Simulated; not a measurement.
# Charge state +1 of V_Br (site 1) in BaBr2 (Pnma)

Wanted: the geometry of V_Br (site 1) at charge +1 in BaBr2 (Pnma), and the states that it brings. We take a cell of 48 host atoms with 1 Br taken out.

Method: plane-wave PAW DFT, PBEsol; relaxation and single points of a defect supercell at fixed charge in a uniform background.

Report form: the programs' logs are mostly left out.

**1. Starting point**

The cell holds 47 atoms: 16 Ba and 31 Br. Cell: a = 16.301 Å, b = 12.755 Å, c = 9.828 Å, α = 90.0°, β = 90.0°, γ = 50.3°. It derives from BaBr2 (space group Pnma). Nearest the centre at fractional (0.451, 0.625, 0.331): Ba28 at 3.34 Å, Ba7 at 3.36 Å, Ba8 at 3.36 Å, Ba26 at 3.71 Å, Ba4 at 3.71 Å, Br21 at 3.76 Å, Br44 at 3.76 Å, Br16 at 3.81 Å. The cell carries charge +1.

As a file:

```xyz
47
Lattice="16.3012 0.0000 0.0000 8.1506 9.8114 0.0000 0.0000 0.0000 9.8277" Properties=species:S:1:pos:R:3 pbc="T T T"
Ba    2.0172    1.2264    8.6716
Ba   10.1678    6.1321    8.6716
Ba    6.1334    3.6793    1.1561
Ba   14.2840    8.5850    1.1561
Ba    6.0925    6.1321    6.0700
Ba    6.0925    1.2264    6.0700
Ba   10.2087    8.5850    3.7578
Ba   10.2087    3.6793    3.7578
Br    8.3780    6.1321    1.6628
Br    8.3780    1.2264    1.6628
Br    7.9232    8.5850    8.1649
Br    7.9232    3.6793    8.1649
Br    4.3027    1.2264    3.2510
Br    3.8479    3.6793    6.5767
Br   11.9985    8.5850    6.5767
Br   11.0605    8.5850    0.6900
Br   11.0605    3.6793    0.6900
Br    5.2407    6.1321    9.1377
Br    5.2407    1.2264    9.1377
Br    6.9852    3.6793    4.2238
Br   15.1358    8.5850    4.2238
Br    1.1654    1.2264    5.6039
Br    9.3160    6.1321    5.6039
Ba   10.1678    1.2264    8.6716
Ba   18.3184    6.1321    8.6716
Ba   14.2840    3.6793    1.1561
Ba   22.4346    8.5850    1.1561
Ba   14.2431    6.1321    6.0700
Ba   14.2431    1.2264    6.0700
Ba   18.3593    8.5850    3.7578
Ba   18.3593    3.6793    3.7578
Br   16.5286    6.1321    1.6628
Br   16.5286    1.2264    1.6628
Br   16.0738    8.5850    8.1649
Br   16.0738    3.6793    8.1649
Br   12.4533    1.2264    3.2510
Br   20.6039    6.1321    3.2510
Br   11.9985    3.6793    6.5767
Br   20.1491    8.5850    6.5767
Br   19.2111    8.5850    0.6900
Br   19.2111    3.6793    0.6900
Br   13.3913    6.1321    9.1377
Br   13.3913    1.2264    9.1377
Br   15.1358    3.6793    4.2238
Br   23.2864    8.5850    4.2238
Br    9.3160    1.2264    5.6039
Br   17.4666    6.1321    5.6039
```

Known beforehand: the electronic dielectric constant, (3.83, 3.85, 3.88), and the static one, (11.31, 10.18, 11.19), computed on the host (DFPT, PBEsol).

The cell's shortest repeat is 9.8 Å.

**2. Geometry, PBEsol**

Random displacements of about 0.03 Å break the site symmetry at the start, so that the relaxation can reach a distorted minimum if there is one. Forces are taken at the zone centre alone. The cell holds 1 electron fewer than the neutral one, with a uniform background that keeps it neutral on the whole.

Input file qp1.relax/input.yaml:

```yaml
crystal:
  lattice:
    - [8.15060853, 0.0, 0.0]
    - [8.15060853, 9.81140198, 0.0]
    - [0.0, 0.0, 9.82773325]
  atoms:
    - { symbol: Ba, position: [0.12249383, 0.125, 0.88236492] }
    - { symbol: Ba, position: [0.62249383, 0.625, 0.88236492] }
    - { symbol: Ba, position: [0.37750617, 0.375, 0.11763508] }
    - { symbol: Ba, position: [0.87750617, 0.875, 0.11763508] }
    - { symbol: Ba, position: [0.12249383, 0.625, 0.61763508] }
    - { symbol: Ba, position: [0.62249383, 0.125, 0.61763508] }
    - { symbol: Ba, position: [0.37750617, 0.875, 0.38236492] }
    - { symbol: Ba, position: [0.87750617, 0.375, 0.38236492] }
    - { symbol: Br, position: [0.40290231, 0.625, 0.16919966] }
    - { symbol: Br, position: [0.90290231, 0.125, 0.16919966] }
    - { symbol: Br, position: [0.09709769, 0.875, 0.83080034] }
    - { symbol: Br, position: [0.59709769, 0.375, 0.83080034] }
    - { symbol: Br, position: [0.40290231, 0.125, 0.33080034] }
    - { symbol: Br, position: [0.90290231, 0.625, 0.33080034] }
    - { symbol: Br, position: [0.09709769, 0.375, 0.66919966] }
    - { symbol: Br, position: [0.59709769, 0.875, 0.66919966] }
    - { symbol: Br, position: [0.48201341, 0.875, 0.0702132] }
    - { symbol: Br, position: [0.98201341, 0.375, 0.0702132] }
    - { symbol: Br, position: [0.01798659, 0.625, 0.9297868] }
    - { symbol: Br, position: [0.51798659, 0.125, 0.9297868] }
    - { symbol: Br, position: [0.48201341, 0.375, 0.4297868] }
    - { symbol: Br, position: [0.98201341, 0.875, 0.4297868] }
    - { symbol: Br, position: [0.01798659, 0.125, 0.5702132] }
    - { symbol: Br, position: [0.51798659, 0.625, 0.5702132] }
  supercell: [2, 1, 1]
  defects: [{ vacancy: 13 }]
total_charge: 1
basis:
  ecutwfc: 420
  xc_grid: 2
hamiltonian:
  xc: pbesol
kpoints:
  mp_grid: { grid: [1, 1, 1] }
scf:
  occupations: { method: fixed }
  max_iter: 100
output:
  forces: true
  charged_corrections:
    epsilon: [3.83, 3.85, 3.88]
    static_epsilon: [11.31, 10.18, 11.19]
relax:
  f_tol: 0.01
  max_steps: 80
  random_displacement: { amplitude: 0.03, seed: 4628 }
checkpoint:
  write: "../qp1.relax.run"
  compress: false
  write_wavefunctions: true
  write_every: 100000
```

Command:

```sh
> dft run input.yaml --threads 4 --pin off --max-ram 6594MiB --backend cpu --events-out ev --progress --plain --runs-dir out
```

Run time: 49 s. Hardware: 4 threads of Arm Neoverse V1, shared host; peak memory 1.6 GiB; 3.1 min of CPU time.

Step by step:

| step | energy less that of the first step (eV) | largest force component (eV/Å) |
| --- | --- | --- |
| 1 | 0.0000 | 0.6316 |
| 2 | -0.5353 | 0.1975 |
| 3 | -0.7310 | 0.1580 |
| 4 | -0.7554 | 0.0309 |
| 5 | -0.7573 | 0.0056 |

The atoms that moved most (Å, from the sites as typed, ahead of the random displacement, the mean shift of all atoms taken out):

| atom | dx | dy | dz | length |
| --- | --- | --- | --- | --- |
| Ba28 | 0.187 | 0.000 | 0.325 | 0.375 |
| Br21 | -0.216 | -0.218 | -0.066 | 0.315 |
| Br44 | -0.216 | 0.218 | -0.066 | 0.314 |
| Ba8 | -0.156 | -0.197 | 0.067 | 0.260 |
| Ba7 | -0.156 | 0.197 | 0.067 | 0.260 |
| Br17 | 0.101 | 0.081 | 0.174 | 0.217 |
| Br16 | 0.101 | -0.080 | 0.174 | 0.216 |
| Ba4 | 0.112 | 0.113 | -0.110 | 0.194 |

The largest force component ends at 0.0056 eV/Å, within the tolerance of 0.01 eV/Å. The energy fell by 0.76 eV, counted from the randomly displaced start.

The atoms nearest to the centre after the run:

| atom | distance (Å) |
| --- | --- |
| Br21 | 3.444 |
| Br44 | 3.450 |
| Br16 | 3.606 |
| Br17 | 3.611 |
| Ba7 | 3.618 |
| Ba8 | 3.624 |
| Ba28 | 3.709 |
| Br23 | 3.780 |

**3. Single point**

The relaxed structure is kept and the sampling changed to a 2×2×2 shifted mesh. This run also reports how far each state near the gap is spread.

The sampling is now a 2×2×2 shifted mesh.

Input file qp1.point/input.yaml:

```yaml
crystal:
  checkpoint: "../qp1.relax.run"
  host: checkpoint
total_charge: 1
basis:
  ecutwfc: 420
  xc_grid: 2
hamiltonian:
  xc: pbesol
kpoints:
  mp_grid: { grid: [2, 2, 2], shift: [0.5, 0.5, 0.5] }
scf:
  occupations: { method: fermi_dirac, width: 0.01 }
  max_iter: 100
output:
  forces: true
  eigenvalues: true
  charged_corrections:
    epsilon: [3.83, 3.85, 3.88]
    static_epsilon: [11.31, 10.18, 11.19]
    defect_position: [0.450637, 0.625, 0.330853]
  eigenstates: { localisation: true }
  populations: true
  band_densities: [{ bands: [v1, v1] }, { bands: [c1, c1] }]
  write_density: true
  write_potential: true
  volumetric_format: npy
checkpoint:
  read: "../qp1.relax.run"
  write: "../qp1.point.run"
  compress: false
  write_wavefunctions: false
  write_every: 100000
```

Run time: 2.3 min. Hardware: 4 threads; peak memory 5 GiB.

Under PBEsol at a 2×2×2 shifted mesh the largest force component on this structure is 0.06 eV/Å.

States next to the filling edge at the first k-point, on the run's own zero (eigenstates.tsv). The participation number counts the atoms that a state is spread over, of 47; bands count from 0.

| spin | band | energy (eV) | occupation | participation | largest share on | share |
| --- | --- | --- | --- | --- | --- | --- |
| both | 182 | 4.059 | 2.00 | 17.8 | Br14 | 0.12 |
| both | 183 | 4.106 | 2.00 | 23.0 | Br14 | 0.08 |
| both | 184 | 4.143 | 2.00 | 28.0 | Br9 | 0.08 |
| both | 185 | 4.174 | 2.00 | 22.2 | Br47 | 0.09 |
| both | 186 | 4.193 | 2.00 | 22.8 | Br39 | 0.10 |
| both | 187 | 4.224 | 2.00 | 24.3 | Br32 | 0.09 |
| both | 188 | 8.574 | 0.00 | 28.5 | Ba28 | 0.10 |
| both | 189 | 8.759 | 0.00 | 30.5 | Ba7 | 0.08 |
| both | 190 | 9.013 | 0.00 | 31.2 | Ba4 | 0.07 |
| both | 191 | 9.072 | 0.00 | 35.8 | Ba6 | 0.05 |
| both | 192 | 9.088 | 0.00 | 29.5 | Ba29 | 0.07 |

Under PBEsol at the first k-point of a 2×2×2 shifted mesh, the highest filled state is spread over 24 of 47 atoms, and the lowest empty one, 4.35 eV above it, is spread over 28 of 47 atoms.

Valence electrons by atom (Löwdin), nearest atoms first, with the excess over far atoms of the same element, which can also hold differences between inequivalent host sites (the log counts sites from 0):

| atom | distance from the centre (Å) | electrons | excess |
| --- | --- | --- | --- |
| Br21 | 3.44 | 7.669 | 0.006 |
| Br44 | 3.45 | 7.669 | 0.006 |
| Br16 | 3.61 | 7.666 | 0.004 |
| Br17 | 3.61 | 7.666 | 0.004 |
| Ba7 | 3.62 | 8.382 | -0.017 |
| Ba8 | 3.62 | 8.382 | -0.017 |
| Ba28 | 3.71 | 8.387 | -0.012 |
| Br23 | 3.78 | 7.667 | 0.004 |

Smooth density of the highest filled band in the ac plane at fractional y = 0.625, through the centre, with atoms of Ba and Br within 0.45 Å of it.

Ten even steps from '0' (-0.15 × 1e-2 Å⁻³) to '9' (3.21 × 1e-2 Å⁻³), each cell a mean:
```
24421000000000000001220011000000000000000123
02531000000000000001110121000000000000000244
23421000000000000000000111000000001000000245
33210000000000000000000000000000000000000123
11100000000000000000000000000000000000000011
00000000000000000000000000000000000000000000
00000000000000000000000000000000000000000000
00000000000111100000000000000001111110000000
00000000000133200000000000000012213421000000
00000000111035310000000000000125503731000000
00000000134113210000000000000125612631000000
00000000135311100000000000000013321210000000
10000000012210000000000000000001110100001111
21000000000000000000000000000000000000012344
41000000000000000000000000000000000000124587
41000000000000000000000000000000000000135227
31000000111000000000000000000111000000147425
21000011233210000000000000012342100000136764
10000123356310000000000000014883221000012332
00000145126410000000000000014840442000001110
00000146324310000000000000012414972100000000
00000124432100000000000000001126752000000000
11000011211100000000000000000012321000000000
22210000000000000000110000000001110000000012
```
Columns run along a (16.3 Å), rows up along c (9.8 Å). Atoms in or near the plane, at fractional coordinates: Ba at (0.31, 0.88), Ba at (0.06, 0.61), Br at (0.20, 0.17), Br at (0.01, 0.92), Br at (0.26, 0.56), Ba at (0.82, 0.88), Ba at (0.57, 0.65), Br at (0.70, 0.17), Br at (0.95, 0.33), Br at (0.51, 0.95), Br at (0.76, 0.57).

Smooth density of the lowest empty band in the ac plane at fractional y = 0.625, through the centre, with atoms of Ba and Br within 0.45 Å of it.

Ten steps, logarithmic in the rise over the least value, from '0' (0.00 × 1e-2 Å⁻³) to '9' (3.44 × 1e-2 Å⁻³), each cell a mean:
```
11001111111111244432222321122222111124432001
00100111222211244433222111333333321123442101
10001122344421224443455433445555543222332111
10011223445532213444455544566666665212332222
21112234455542113444455445777766665312222222
21122344555542013344444446898876554211222232
32223455555531112344444336999865432111222333
42223455666420012445554345788754321001122334
42122456666411013456777655455532332000122344
42122355566424214567889974432113421001112344
42122234443145235677899985332113411111112234
32222222212454156778889986321112212222211122
12222211001322567788888876421000013333210001
11222111000025678888888775421000123443210110
11221110001246788888877765421001234443211222
22221100001356778888777765431001234443212223
22221100001356777777777765431000233333113212
12222100001345667777777765431000133332102210
23332210011234556667777766531010233322100000
23333221012223445566667766531110233322100001
23333322101112334445566665431001333222110011
23333321000011223333444554431001222222211001
01222211000011222222111222221000112223221000
00111111000111233321123310121111111233332000
```
Columns run along a (16.3 Å), rows up along c (9.8 Å). Atoms in or near the plane, at fractional coordinates: Ba at (0.31, 0.88), Ba at (0.06, 0.61), Br at (0.20, 0.17), Br at (0.01, 0.92), Br at (0.26, 0.56), Ba at (0.82, 0.88), Ba at (0.57, 0.65), Br at (0.70, 0.17), Br at (0.95, 0.33), Br at (0.51, 0.95), Br at (0.76, 0.57).

Electrostatic potential energy in the ac plane at fractional y = 0.625, through the centre, with atoms of Ba and Br within 0.45 Å of it. With pseudopotentials it is smooth inside the atoms' cores, unlike the true potential.

Ten even steps from '0' (-65 eV) to '9' (11 eV), each cell a mean:
```
01599999999865568999600048999999987556799983
00289999998643346899600048999999975434689960
00489999998643346899842379999999864333589972
45899999998643346899988899999999975334689997
99999999999865568999999999999999986556789999
99999999999988889999999877789999998888999999
88777899999999999999998654568999999999999999
75445789999999999999997533357999888999999999
64334689997557999999997433357998523799999998
64334689972003899999998544468996100389999998
75445789971002899999998766689996100389999999
87667899983014899999999988899998523799999999
99889999998778999999999999999999988999999999
99999999999999999999999999999999999999999889
89999999999999999999999999999999999999996225
79999999999999999999999999999999999999982001
79999999999999999999999999999999999999982001
99999998778999999999999999999977899999996336
99999985115899999999999999999621489999999889
99999971001799999999999999998300169999999999
99999982002899999999999999998400179999999999
99999997447999999999999999999754689999999999
99999999999999999999998899999999999999999999
77899999999988889999852379999999999888999998
```
Columns run along a (16.3 Å; values clipped at the 3rd and 97th percentile), rows up along c (9.8 Å). Atoms in or near the plane, at fractional coordinates: Ba at (0.31, 0.88), Ba at (0.06, 0.61), Br at (0.20, 0.17), Br at (0.01, 0.92), Br at (0.26, 0.56), Ba at (0.82, 0.88), Ba at (0.57, 0.65), Br at (0.70, 0.17), Br at (0.95, 0.33), Br at (0.51, 0.95), Br at (0.76, 0.57).

[end of part 1 of 2]

[Logs are printed without paths, hosts, clocks, repeated set-up lines and the standing remarks that a program may print on its own settings, such as how far it seeks lower states.]

[Hosts, paths, dates, database ids (printed as entryN), source tags and the programs' standing remarks are cut or masked in the printed files.]

[A defect's name tells the site on which it was built; relaxed atoms can leave that site.]

[For some hosts the program warned that the k-mesh of the response run may be too coarse for force constants and the static dielectric constant; such warnings are not shown here.]
